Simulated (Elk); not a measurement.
# AgI: what the settings do to the optical spectrum, part 2 of 2

Aim: to see which settings the spectrum of AgI depends on, and what each costs. The cell comes from an older database entry, whose edges can differ from later determinations, mostly by under a per cent.

Elk 11.2.3 (patched build); DFT, LDA, all-electron APW+lo, Dirac cores, scalar-relativistic bands, independent-particle optical response without local fields.

So far. Step 8 (Ground state with TB-mBJ): With TB-mBJ the gap on the mesh is 2.96 eV, against 1.05 eV in the first ground state. Step 9 (Functional TB-mBJ): ε∞ goes from 6.21 to 4.01, at 8.2 times the base run's time with the bands' step included (this step alone took 1.6 s, against 1.3 s).

The database entry behind the starting cell differs from later determinations by our own check (about 0.3 % short), so it need not match the best structure at ambient conditions.

## 10. RPA with local fields, TB-mBJ

This step: DFT, mBJ, all-electron APW+lo, Dirac cores, scalar-relativistic bands, RPA, optical limit (Elk 11.2.3 (patched build)).

elk.in

```
tasks
  320

fxctype
  1

gmaxrf
  2.0

optcomp
  1 1

xctype
  100 208 12

metagga
  .true.

nempty
  12

lorbcnd
  .true.

rgkmax
  7.0

swidth
  0.0055124

wplot
  400 100 0
  0.0 0.58799

sppath
  './'

avec
  0.000000000000 6.116098602351 6.116098602351
  6.116098602351 0.000000000000 6.116098602351
  6.116098602351 6.116098602351 0.000000000000

atoms
  2
  'I.in'
  1
  0.750000000000 0.750000000000 0.750000000000   0.000 0.000 0.000
  'Ag.in'
  1
  0.000000000000 0.000000000000 0.000000000000   0.000 0.000 0.000

ngridk
  9 9 9
```

On the command line:

```console
$ OMP_NUM_THREADS=4 elk
```

Numbers of over 12 decimals in the logs are rounded to 6 here.

Log:

```text
┌─────────────────────────────────┐
│ Elk code version 11.2.3 started │
└─────────────────────────────────┘

Info(readinput): parameters set by metagga option
 lmaxi : 2
 gmaxvr :    16.00000000
 nrmtscf :    3.000000000
 msmgmt : 4
 epspot :    1000000.000
 epsengy :   0.1000000000E-05
 rminall :   0.1000000000E-04

┌────────────────────┐
│ Current task : 320 │
└────────────────────┘

Info(findsymcrys): atomic basis shift (lattice) :
  0.2500000000      0.2500000000      0.2500000000
See GEOMETRY.OUT for new atomic positions

Info(tddftlr):
 Dielectric tensor written to EPSILON_TDDFT_ij.OUT
 Inverse written to EPSINV_TDDFT_ij.OUT
 Macroscopic part written to EPSM_TDDFT_ij.OUT
 for components
  i = 1, j = 1

 Faraday angle parameters Δδ and Δβ written to FARADAY.OUT
 MOKE Kerr angle written to KERR_TDDFT.OUT
 Magnetic linear dichroism (MLD) spectrum written to MLD.OUT

 Note that the q-vector is zero and therefore the head of the
 tensor is a 3 × 3 matrix and the wings are 3 × ngrf matrices

┌──────────────────┐
│ Elk code stopped │
└──────────────────┘
```

It took 7.5 min on 4 threads of Arm Neoverse V1, shared host; peak memory 0.17 GiB; 29 min of CPU time.

Numbers from this step:

| Quantity | Value |
| --- | --- |
| electronic dielectric constant ε∞, mean over x, y and z (by symmetry where fewer were run) | 3.481 |
| main peak of Im epsilon, first axis | 6.457 eV |

TB-mBJ gaps from this build of Elk lie 0.1 to 0.25 eV off published all-electron values in test cases.

The runs together. Table of Im ε by photon energy; read off at these points:

```tsv
photon energy (eV)	functional TB-mBJ	RPA with local fields, TB-mBJ
0.00	0	-
0.50	0.0101	0.00853
1.00	0.0214	0.0181
1.50	0.0354	0.0303
2.00	0.0559	0.0485
2.50	0.0966	0.0871
3.00	0.284	0.279
3.50	0.686	0.690
4.00	0.908	0.887
4.50	1.88	1.80
5.00	3.13	2.90
5.08	3.27	3.10
5.50	2.42	2.18
6.00	3.97	3.18
6.50	6.30	4.74
7.00	5.44	3.45
7.50	7.19	4.40
7.64	6.89	4.43
8.00	5.37	3.52
8.50	4.98	3.00
8.64	5.44	3.31
9.00	3.99	3.49
9.50	2.45	2.48
10.00	2.80	2.11
10.50	2.19	1.96
11.00	2.12	1.70
11.50	1.73	1.72
12.00	1.49	1.53
12.50	1.17	1.28
13.00	1.09	1.10
13.50	1.05	1.02
14.00	0.951	0.888
14.50	1.09	0.907
15.00	1.09	0.991
15.50	0.892	1.14
```

Against “functional TB-mBJ”: ε∞ goes from 4.01 to 3.48 and the main peak, at 7.42 eV before, now lies at 6.46 eV (another peak of like height takes the lead), at 4.5 times that run's time with the bands' step included (this step alone took 7.5 min, against 1.6 s).

## 11. Bootstrap kernel, TB-mBJ

This step: DFT, mBJ, all-electron APW+lo, Dirac cores, scalar-relativistic bands, linear-response TDDFT with the bootstrap kernel, optical limit (Elk 11.2.3 (patched build)).

elk.in, as its differences from that of step 10:

```diff
@@ -4,3 +4,3 @@
 fxctype
-  1
+  210
```

On the command line:

```console
$ OMP_NUM_THREADS=4 elk
```

Log:

```text
┌─────────────────────────────────┐
│ Elk code version 11.2.3 started │
└─────────────────────────────────┘

Info(readinput): parameters set by metagga option
 lmaxi : 2
 gmaxvr :    16.00000000
 nrmtscf :    3.000000000
 msmgmt : 4
 epspot :    1000000.000
 epsengy :   0.1000000000E-05
 rminall :   0.1000000000E-04

┌────────────────────┐
│ Current task : 320 │
└────────────────────┘

Info(findsymcrys): atomic basis shift (lattice) :
  0.2500000000      0.2500000000      0.2500000000
See GEOMETRY.OUT for new atomic positions
Info(tddftlr): done 10 bootstrap iterations
 head of matrix v⁻¹⸍² f_xc v⁻¹⸍² :   0.1978424657
  multiplied by -4π gives α :   -2.486161747

Info(tddftlr):
 Dielectric tensor written to EPSILON_TDDFT_ij.OUT
 Inverse written to EPSINV_TDDFT_ij.OUT
 Macroscopic part written to EPSM_TDDFT_ij.OUT
 for components
  i = 1, j = 1

 Faraday angle parameters Δδ and Δβ written to FARADAY.OUT
 MOKE Kerr angle written to KERR_TDDFT.OUT
 Magnetic linear dichroism (MLD) spectrum written to MLD.OUT

 Note that the q-vector is zero and therefore the head of the
 tensor is a 3 × 3 matrix and the wings are 3 × ngrf matrices

┌──────────────────┐
│ Elk code stopped │
└──────────────────┘
```

Run time: 7.5 min. Hardware: 4 threads; peak memory 0.16 GiB; 29 min of CPU time.

This step gave:

| Quantity | Value |
| --- | --- |
| electronic dielectric constant ε∞, mean over x, y and z (by symmetry where fewer were run) | 4.003 |
| main peak of Im epsilon, first axis | 6.199 eV |

TB-mBJ gaps from this build of Elk lie 0.1 to 0.25 eV off published all-electron values in test cases.

The Im ε has structure finer than the step of the table below, so its rows give means over 0.5 eV, whole bins alone (the curve runs from 0.0400 to 16.0 eV). Peaks (eV: height): RPA with local fields, TB-mBJ 5.08: 3.10, 6.44: 4.80, 7.64: 4.43, 8.92: 3.61; bootstrap kernel, TB-mBJ 5.00: 5.11, 6.20: 6.16, 7.44: 4.81.

The runs together. The Im ε by photon energy; means over each step:

```tsv
photon energy (eV)	RPA with local fields, TB-mBJ	bootstrap kernel, TB-mBJ
0.5	0.00857	0.0127
1.0	0.0182	0.0272
1.5	0.0305	0.0463
2.0	0.0492	0.0768
2.5	0.0924	0.151
3.0	0.265	0.465
3.5	0.672	1.22
4.0	0.952	1.81
4.5	1.72	3.22
5.0	2.55	4.27
5.5	2.36	3.73
6.0	3.45	5.27
6.5	4.42	4.99
7.0	3.44	3.85
7.5	4.21	4.49
8.0	3.68	3.51
8.5	3.21	3.16
9.0	3.49	3.11
9.5	2.58	2.09
10.0	2.10	1.89
10.5	2.01	1.78
11.0	1.74	1.57
11.5	1.70	1.52
12.0	1.50	1.35
12.5	1.26	1.13
13.0	1.10	1.00
13.5	1.01	0.933
14.0	0.893	0.837
14.5	0.881	0.855
15.0	0.998	0.977
15.5	1.11	1.05
```

Against “RPA with local fields, TB-mBJ”: ε∞ goes from 3.48 to 4.00 and the main peak goes from 6.46 to 6.20 eV, at about the same cost with the bands' step included (this step alone took 7.5 min, against 7.5 min).

## 12. Ground state with TB-mBJ and spin-orbit coupling

This step: DFT, mBJ, all-electron APW+lo, Dirac cores, scalar-relativistic bands with second-variational spin-orbit coupling, ground state (Elk 11.2.3 (patched build)).

elk.in, as its differences from that of step 11:

```diff
@@ -1,12 +1,4 @@
 tasks
-  320
-
-fxctype
-  210
-
-gmaxrf
-  2.0
-
-optcomp
-  1 1
+  1
+  120
 
@@ -27,8 +19,16 @@
 
+spinorb
+  .true.
+
+cmagz
+  .true.
+
 swidth
-  0.0055124
+  0.0018375
 
-wplot
-  400 100 0
-  0.0 0.58799
+maxscl
+  100
+
+epsengy
+  1e-05
```

On the command line:

```console
$ OMP_NUM_THREADS=4 elk
```

Log:

```text
n muffin-tins        :  -0.9029097179E-23
 total moment                :   0.1598148409E-19

Tran-Blaha '09 constant c :    1.285951280

RMS change in Kohn-Sham potential (target) :    1.046755475     (   1000000.000    )
Absolute change in total energy (target)   :   0.7356227507E-03 (  0.1000000000E-04)

[... 14 loops left out ...]

┌──────────────────┐
│ Loop number : 17 │
└──────────────────┘

Energies :
 Fermi                       :     0.154169
 sum of occupied eigenvalues :     -7539.7055827020
[...]
total charge                :    100.0000000
 error                       :   0.3785846660E-03

Moments :
 interstitial                :   0.2026288552E-19
 muffin-tins
  species : 1 (I)
   atom 1                    :   0.1420852533E-21
  species : 2 (Ag)
   atom 1                    :   0.7494083540E-21
 total in muffin-tins        :   0.8914936073E-21
 total moment                :   0.2115437913E-19

Tran-Blaha '09 constant c :    1.285849036

┌──────────────────────────────┐
│ Self-consistent loop stopped │
└──────────────────────────────┘

Warning : core states of species 1 leak from the muffin-tin :   0.1933792550E-03

Wrote STATE.OUT
[key lines of the parts left out:]
total energy                :     -12104.719135961
```

Elapsed: 5.2 min, on 4 threads; peak memory 0.65 GiB.

Numbers from this step:

| Item | Value |
| --- | --- |
| Fermi energy | 4.195 eV |
| gap on the k-mesh | 2.760 eV |
| direct gap on the mesh | 2.760 eV |
| total moment | 2.12e-20 μB |

With TB-mBJ and spin-orbit coupling the gap on the mesh is 2.76 eV, against 1.05 eV in the first ground state.

## 13. Spin-orbit coupling, TB-mBJ

Does spin-orbit coupling matter here? It needs spinor wave functions, so it costs several times more.

This step: DFT, mBJ, all-electron APW+lo, Dirac cores, scalar-relativistic bands with second-variational spin-orbit coupling, independent-particle optical response without local fields (Elk 11.2.3 (patched build)).

elk.in, as its differences from that of step 12:

```diff
@@ -1,4 +1,6 @@
 tasks
-  1
-  120
+  121
+
+optcomp
+  1 1
 
@@ -26,9 +28,7 @@
 swidth
-  0.0018375
+  0.0055124
 
-maxscl
-  100
-
-epsengy
-  1e-05
+wplot
+  400 100 0
+  0.0 0.58799
```

On the command line:

```console
$ OMP_NUM_THREADS=4 elk
```

Log:

```text
┌─────────────────────────────────┐
│ Elk code version 11.2.3 started │
└─────────────────────────────────┘

Info(readinput): parameters set by metagga option
 lmaxi : 2
 gmaxvr :    16.00000000
 nrmtscf :    3.000000000
 msmgmt : 4
 epspot :    1000000.000
 epsengy :   0.1000000000E-05
 rminall :   0.1000000000E-04

┌────────────────────┐
│ Current task : 121 │
└────────────────────┘

Warning(chksvso): spin-orbit splittings by the second variation are low [figures from our tests cut]: local-orbitals by j (lorbdm 7 and 8, zora) mend levels alone

Info(findsymcrys): atomic basis shift (lattice) :
  0.2500000000      0.2500000000      0.2500000000
See GEOMETRY.OUT for new atomic positions

Info(dielectric):
 dielectric tensor written to EPSILON_ij.OUT
 optical conductivity written to SIGMA_ij.OUT
 for components
  i = 1, j = 1

┌──────────────────┐
│ Elk code stopped │
└──────────────────┘
```

It took 4.9 s on 4 threads; peak memory 0.07 GiB.

Numbers from this step:

```
electronic dielectric constant ε∞, mean over x, y and z (by symmetry where fewer were run) : 4.042
main peak of Im epsilon, first axis                                                        : 7.362 eV
```

TB-mBJ gaps from this build of Elk lie 0.1 to 0.25 eV off published all-electron values in test cases.

The Im ε has structure finer than the step of the table below, so its rows give means over 0.5 eV, whole bins alone (the curve runs from 0 to 16.0 eV). Peaks (eV: height): functional TB-mBJ 5.08: 3.27, 6.44: 6.51, 7.44: 7.45; spin-orbit coupling, TB-mBJ 6.40: 6.16, 7.36: 7.19.

The runs together. Table of Im ε by photon energy; means over each step:

```tsv
photon energy (eV)	functional TB-mBJ	spin-orbit coupling, TB-mBJ
0.5	0.0102	0.0106
1.0	0.0215	0.0225
1.5	0.0357	0.0377
2.0	0.0566	0.0614
2.5	0.102	0.133
3.0	0.272	0.346
3.5	0.670	0.666
4.0	0.973	1.08
4.5	1.80	1.86
5.0	2.71	2.71
5.5	2.64	2.82
6.0	4.39	4.73
6.5	5.94	5.67
7.0	5.41	5.61
7.5	6.97	6.74
8.0	5.56	5.38
8.5	5.13	4.89
9.0	4.19	4.19
9.5	2.64	2.73
10.0	2.69	2.61
10.5	2.26	2.28
11.0	2.08	2.00
11.5	1.75	1.82
12.0	1.45	1.44
12.5	1.14	1.19
13.0	1.06	1.06
13.5	1.04	1.05
14.0	0.971	0.974
14.5	1.05	1.04
15.0	1.06	1.02
15.5	0.876	0.897
```

Against “functional TB-mBJ”: ε∞ goes from 4.01 to 4.04 and the main peak goes from 7.42 to 7.36 eV, at 2.5 times that run's time with the bands' step included (this step alone took 4.9 s, against 1.6 s).

## 14. Runs side by side

Times include the step that made the bands; memory is that of the last step alone.

Times are for 4 threads of Arm Neoverse V1, shared host. The series side by side:

```tsv
no.	run	electronic dielectric constant ε∞, mean over x, y and z (by symmetry where fewer were run)	time	memory (GiB)
1	independent particles	6.208	15 s	0.04
2	RPA with local fields	5.598	4.8 min	0.13
3	bootstrap kernel	6.265	4.5 min	0.13
4	functional PBE	5.687	20 s	0.04
5	functional TB-mBJ	4.014	2.1 min	0.06
6	RPA with local fields, TB-mBJ	3.481	9.6 min	0.17
7	bootstrap kernel, TB-mBJ	4.003	9.6 min	0.16
8	spin-orbit coupling, TB-mBJ	4.042	5.2 min	0.07
```

## 15. Summary of results

| Item | Value |
| --- | --- |
| electronic dielectric constant ε∞, mean over x, y and z (by symmetry where fewer were run) (independent particles) | 6.21 |

**Reading.** ε∞ moves most in “RPA with local fields, TB-mBJ” (-44 %), “bootstrap kernel, TB-mBJ, local fields included” (-36 %) and “functional TB-mBJ” (-35 %). It changes by under 1 % in “bootstrap kernel, local fields included” and “spin-orbit coupling, TB-mBJ, against functional TB-mBJ”. On the mesh the gap is 1.05 eV and the least direct gap 1.05 eV. With PBE the gap on the mesh is 1.31 eV, against 1.05 eV in the first ground state. With TB-mBJ the gap on the mesh is 2.96 eV, against 1.05 eV in the first ground state. With TB-mBJ and spin-orbit coupling the gap on the mesh is 2.76 eV, against 1.05 eV in the first ground state. Across the runs of step 14 the electronic dielectric constant ε∞, mean over x, y and z (by symmetry where fewer were run) runs from 3.48 (RPA with local fields, TB-mBJ) to 6.27 (bootstrap kernel), while the wall time spans a factor of 37. In the base spectrum excitons and phonon-assisted transitions are missing, and so are local fields; LDA gaps are as a rule too small, which pulls the onset down and ε∞ up. Long-range and bootstrap kernels model the attraction of electron and hole only roughly. Spin-orbit coupling is left out of the base run although heavy atoms are present. In the base run the sum runs over mesh points 0.19 Å⁻¹ apart with no interpolation, so peaks are partly noise of the mesh; over so small a direct gap single mesh points weigh heavily, so ε∞, n and their changes from run to run can be far off.

[Machine, clock and banner lines and Python warnings are left out of the logs.]

[Logs are printed without paths, hosts, clocks, repeated set-up lines and the standing remarks that a program may print on its own settings, such as how far it seeks lower states.]

[Hosts, paths, dates, database ids (printed as entryN), source tags and the programs' standing remarks are cut or masked in the printed files.]
